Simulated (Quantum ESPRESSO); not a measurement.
# CrTe4Au: which magnetic order is lowest, part 3 of 3

Wanted: the moments of CrTe4Au and the energy of each order that was tried.

Quantum ESPRESSO 7.5; PBE with U = 3.5 eV on Cr d (ortho-atomic projectors); plane waves with GBRV 1.5 PBE potentials, no spin-orbit coupling.

So far, absolute magnetization (μB): step 2 (run 1 (ferro +)) 4.65.

**5. Start 4: antiferro q=(0,1/2,0) +−**

This order needs a doubled cell of 12 atoms.

Contents of pw.in:

```
&CONTROL
  calculation = 'scf'
  prefix = 'pwscf'
  outdir = './tmp'
  pseudo_dir = './pseudo'
  disk_io = 'nowf'
/
&SYSTEM
  ibrav = 0
  celldm(1) = 8
  nat = 12
  ntyp = 4
  ecutwfc = 40
  ecutrho = 280
  nbnd = 64
  occupations = 'smearing'
  smearing = 'fd'
  degauss = 0.00367493
  nspin = 2
  starting_magnetization(1) = 0.2143
  starting_magnetization(2) = -0.2143
  starting_magnetization(3) = 0
  starting_magnetization(4) = 0
/
&ELECTRONS
  conv_thr = 2.4d-08
  electron_maxstep = 150
  mixing_beta = 0.3
/
ATOMIC_SPECIES
Cr1    51.9961 cr_pbe_v1.5.uspp.F.UPF
Cr2    51.9961 cr_pbe_v1.5.uspp.F.UPF
Te    127.6000 te_pbe_v1.uspp.F.UPF
Au    196.9666 au_pbe_v1.uspp.F.UPF
CELL_PARAMETERS alat
   1.3246741965302    0.0000000000000    0.0000000000000
   0.0000000000000    1.9093995011157    0.0000000000000
  -0.0342224332688    0.0000000000000    1.7885509807243
ATOMIC_POSITIONS crystal
Cr1     0.0000000000    0.2500000000    0.5000000000
Cr2     0.0000000000    0.7500000000    0.5000000000
Te      0.7851446900    0.2500000000    0.1699953700
Te      0.7851446900    0.7500000000    0.1699953700
Te      0.7026852700    0.0000000000    0.6160597400
Te      0.7026852700    0.5000000000    0.6160597400
Te      0.2148553100    0.2500000000    0.8300046300
Te      0.2148553100    0.7500000000    0.8300046300
Te      0.2973147300    0.0000000000    0.3839402600
Te      0.2973147300    0.5000000000    0.3839402600
Au      0.0000000000    0.0000000000    0.0000000000
Au      0.0000000000    0.5000000000    0.0000000000
K_POINTS automatic
6 3 6 0 0 0
HUBBARD {ortho-atomic}
U Cr1-3d 3.5000
U Cr2-3d 3.5000
```

Launch:

```bash
$ OMP_NUM_THREADS=1 mpirun -n 4 pw.x -nk 4 -in pw.in > pw.out
```

The program printed:

```text
     [... lines left out ...]
Program PWSCF v.7.5 starts
     [... lines left out ...]
     number of atoms/cell      =           12
     [... lines left out ...]
     number of electrons       =        98.00
     number of Kohn-Sham states=           64
     kinetic-energy cutoff     =      40.0000  Ry
     charge density cutoff     =     280.0000  Ry
     scf convergence threshold =      2.4E-08
     [... lines left out ...]
      4 Sym. Ops., with inversion, found ( 2 have fractional translation)
     [... lines left out ...]
     number of k points=    40  Fermi-Dirac smearing, width (Ry)=  0.0037
     [... lines left out ...]
     iteration # 25     ecut=    40.00 Ry     beta= 0.30
     [... lines left out ...]
     Magnetic moment per site  (integrated on atomic sphere of radius R)
     atom   1 (R=0.268)  charge= 12.5159  magn=  3.5054
     atom   2 (R=0.268)  charge= 12.5159  magn= -3.5054
     atom   3 (R=0.262)  charge=  3.0927  magn= -0.1008
     atom   4 (R=0.262)  charge=  3.0927  magn=  0.1008
     atom   5 (R=0.262)  charge=  3.0968  magn=  0.0000
     atom   6 (R=0.262)  charge=  3.0968  magn=  0.0000
     atom   7 (R=0.262)  charge=  3.0927  magn= -0.1008
     atom   8 (R=0.262)  charge=  3.0927  magn=  0.1008
     atom   9 (R=0.262)  charge=  3.0968  magn=  0.0000
     atom  10 (R=0.262)  charge=  3.0968  magn=  0.0000
     atom  11 (R=0.262)  charge=  8.8623  magn= -0.0000
     atom  12 (R=0.262)  charge=  8.8623  magn= -0.0000
     [... lines left out ...]
     Tr[ns(  1)] (up, down, total) =   4.16112  0.35952  4.52064
     [... lines left out ...]
     Tr[ns(  2)] (up, down, total) =   0.35950  4.16116  4.52066
     [... lines left out ...]
     the Fermi energy is     7.4658 ev
!    total energy              =    -792.80355277 Ry
     estimated scf accuracy    <       0.00000002 Ry
     smearing contrib. (-TS)   =      -0.00142753 Ry
     [... lines left out ...]
     total magnetization       =    -0.00 Bohr mag/cell
     absolute magnetization    =     9.13 Bohr mag/cell
     convergence has been achieved in  25 iterations
```

Elapsed: 8.4 min, on 4 MPI ranks of Intel Xeon 6975P-C (Granite Rapids), shared host; peak memory 2.7 GiB.

This step gave:

* smearing term TS: 0.01942 eV
* magnetization: 0 μB
* absolute magnetization: 9.135 μB
* final state: antiferromagnetic
* largest moment: 3.505 μB

**6. Run 5, typed as no spin polarisation**

Contents of pw.in:

```
&CONTROL
  calculation = 'scf'
  prefix = 'pwscf'
  outdir = './tmp'
  pseudo_dir = './pseudo'
  disk_io = 'nowf'
/
&SYSTEM
  ibrav = 0
  celldm(1) = 8
  nat = 6
  ntyp = 3
  ecutwfc = 40
  ecutrho = 280
  nbnd = 34
  occupations = 'smearing'
  smearing = 'fd'
  degauss = 0.00367493
/
&ELECTRONS
  conv_thr = 1.2d-08
  electron_maxstep = 150
  mixing_beta = 0.3
/
ATOMIC_SPECIES
Cr     51.9961 cr_pbe_v1.5.uspp.F.UPF
Te    127.6000 te_pbe_v1.uspp.F.UPF
Au    196.9666 au_pbe_v1.uspp.F.UPF
CELL_PARAMETERS alat
   1.3246741965302    0.0000000000000    0.0000000000000
   0.0000000000000    0.9546997505579    0.0000000000000
  -0.0342224332688    0.0000000000000    1.7885509807243
ATOMIC_POSITIONS crystal
Cr      0.0000000000    0.5000000000    0.5000000000
Te      0.7851446900    0.5000000000    0.1699953700
Te      0.7026852700    0.0000000000    0.6160597400
Te      0.2148553100    0.5000000000    0.8300046300
Te      0.2973147300    0.0000000000    0.3839402600
Au      0.0000000000    0.0000000000    0.0000000000
K_POINTS automatic
6 6 6 0 0 0
HUBBARD {ortho-atomic}
U Cr-3d 3.5000
```

The program printed:

```text
     [... lines left out ...]
Program PWSCF v.7.5 starts
     [... lines left out ...]
     number of atoms/cell      =            6
     [... lines left out ...]
     number of electrons       =        49.00
     number of Kohn-Sham states=           34
     kinetic-energy cutoff     =      40.0000  Ry
     charge density cutoff     =     280.0000  Ry
     scf convergence threshold =      1.2E-08
     [... lines left out ...]
      4 Sym. Ops., with inversion, found
     [... lines left out ...]
     number of k points=    80  Fermi-Dirac smearing, width (Ry)=  0.0037
     [... lines left out ...]
     iteration # 37     ecut=    40.00 Ry     beta= 0.30
     [... lines left out ...]
     Tr[ns(  1)] =   4.62272
     [... lines left out ...]
     the Fermi energy is     6.9669 ev
!    total energy              =    -396.19334892 Ry
     estimated scf accuracy    <          6.4E-09 Ry
     smearing contrib. (-TS)   =      -0.00212215 Ry
     [... lines left out ...]
     convergence has been achieved in  37 iterations
```

Elapsed: 2.2 min, on 4 MPI ranks; peak memory 1.3 GiB; 8.6 min of CPU time.

This step gave:

| Quantity | Value |
| --- | --- |
| smearing term TS | 0.02887 eV |
| final state | non-magnetic (no spin polarisation) |

**7. What a mistake does**

One input was spoiled on purpose, to see how the program answers.

Contents of pw.in:

```
&CONTROL
  calculation = 'scf'
  prefix = 'pwscf'
  outdir = './tmp'
  pseudo_dir = './pseudo'
  disk_io = 'nowf'
/
&SYSTEM
  ibrav = 0
  nat = 6
  ntyp = 3
  lda_plus_u = .true.
  Hubbard_U(1) = 4.0
  ecutwfc = 40
  ecutrho = 280
  nbnd = 36
  occupations = 'smearing'
  smearing = 'fd'
  degauss = 0.00367493
  nspin = 2
  starting_magnetization(1) = 0.2143
  starting_magnetization(2) = 0
  starting_magnetization(3) = 0
/
&ELECTRONS
  conv_thr = 1.2d-08
  electron_maxstep = 100
  mixing_beta = 0.3
/
ATOMIC_SPECIES
Cr     51.9961 cr_pbe_v1.5.uspp.F.UPF
Te    127.6000 te_pbe_v1.uspp.F.UPF
Au    196.9666 au_pbe_v1.uspp.F.UPF
CELL_PARAMETERS angstrom
   5.6078991734    0.0000000000    0.0000000000
   0.0000000000    4.0416428100    0.0000000000
  -0.1448778543    0.0000000000    7.5716833563
ATOMIC_POSITIONS crystal
Cr      0.0000000000    0.5000000000    0.5000000000
Te      0.7851446900    0.5000000000    0.1699953700
Te      0.7026852700    0.0000000000    0.6160597400
Te      0.2148553100    0.5000000000    0.8300046300
Te      0.2973147300    0.0000000000    0.3839402600
Au      0.0000000000    0.0000000000    0.0000000000
K_POINTS automatic
6 6 6 0 0 0
```

The program printed:

```text
     [... lines left out ...]
Program PWSCF v.7.5 starts
     [... lines left out ...]
     Error in routine  system_checkin (1):
     DFT+Hubbard input syntax has changed since v7.1
 %%%%%%%%%%%%%%%%%%%%%%%%%%%%%%%%%%%%%%%%%%%%%%%%%%%%%%%%%%%%%%%%%%%%%%%%%%%%%%
     stopping ...
```

It took 0.77 s on 4 MPI ranks; peak memory 0.09 GiB.

The input was rejected at the start.

The program's message: “system_checkin (1): DFT+Hubbard input syntax has changed since v7.1”

The fault put into the input: the old Hubbard keywords.

**8. The states side by side**

An order is kept where moments of 0.15 μB or more survive with the typed signs; meshes match where a doubled cell samples the same k points as the first cell.

Orders:

| start | final state | typed order kept | energy over the lowest (meV a seeded atom) | largest site moment (μB) | net moment (μB a cell of the first run) | mesh matched | CPU time (s) |
| --- | --- | --- | --- | --- | --- | --- | --- |
| ferro + | ferromagnetic | yes | 51.42 | 3.507 | 3.076 | yes | 665.2 |
| antiferro q=(1/2,0,0) +- | antiferromagnetic | yes | 0 | 3.544 | 0 | yes | 1906 |
| antiferro q=(1/2,1/2,0) +- | antiferromagnetic | yes | 80.52 | 3.486 | 0 | yes | 2039 |
| antiferro q=(0,1/2,0) +- | antiferromagnetic | yes | 51.1 | 3.505 | 0 | yes | 2019 |
| no spin polarisation | non-magnetic | - | 2887 | 0 | 0 | yes | 516.1 |

**9. Occupations of the corrected shells in the lowest state**

Occupations of the Hubbard shells:

| block | type | shell | spin | electrons | occupation numbers |
| --- | --- | --- | --- | --- | --- |
| 1 | Cr1 | 3d | up | 4.18 | 0.634 0.657 0.957 0.960 0.973 |
| 1 | Cr1 | 3d | down | 0.3466 | 0.019 0.019 0.026 0.139 0.145 |
| 2 | Cr2 | 3d | up | 0.3467 | 0.019 0.019 0.026 0.139 0.145 |
| 2 | Cr2 | 3d | down | 4.18 | 0.634 0.656 0.957 0.960 0.973 |

**10. Summary of results**

* lowest state found: antiferromagnetic (from antiferro q=(1/2,0,0) +-)
* largest site moment: 3.54 μB
* next state with moments: antiferromagnetic, 51.1 meV a seeded atom higher
* state without moments (under the same U): 2887 meV a seeded atom higher

What this shows: Under a U the spinless run pays the Hubbard penalty of a partly filled shell, so its energy overstates what forming the moments gains. Only these 5 starts were compared; other wavevectors, canted and longer-period orders were not.

[Logs and program files are shortened in this print: banners, set-up blocks, solver, clock and traceback lines can be left out without a mark of their own.]

[Logs are printed without paths, hosts, clocks, repeated set-up lines and the standing remarks that a program may print on its own settings, such as how far it seeks lower states.]

[Hosts, paths, dates, database ids (printed as entryN), source tags and the programs' standing remarks are cut or masked in the printed files.]

[Where a cell is said to come from a database of computed structures, the database is the Materials Project.]
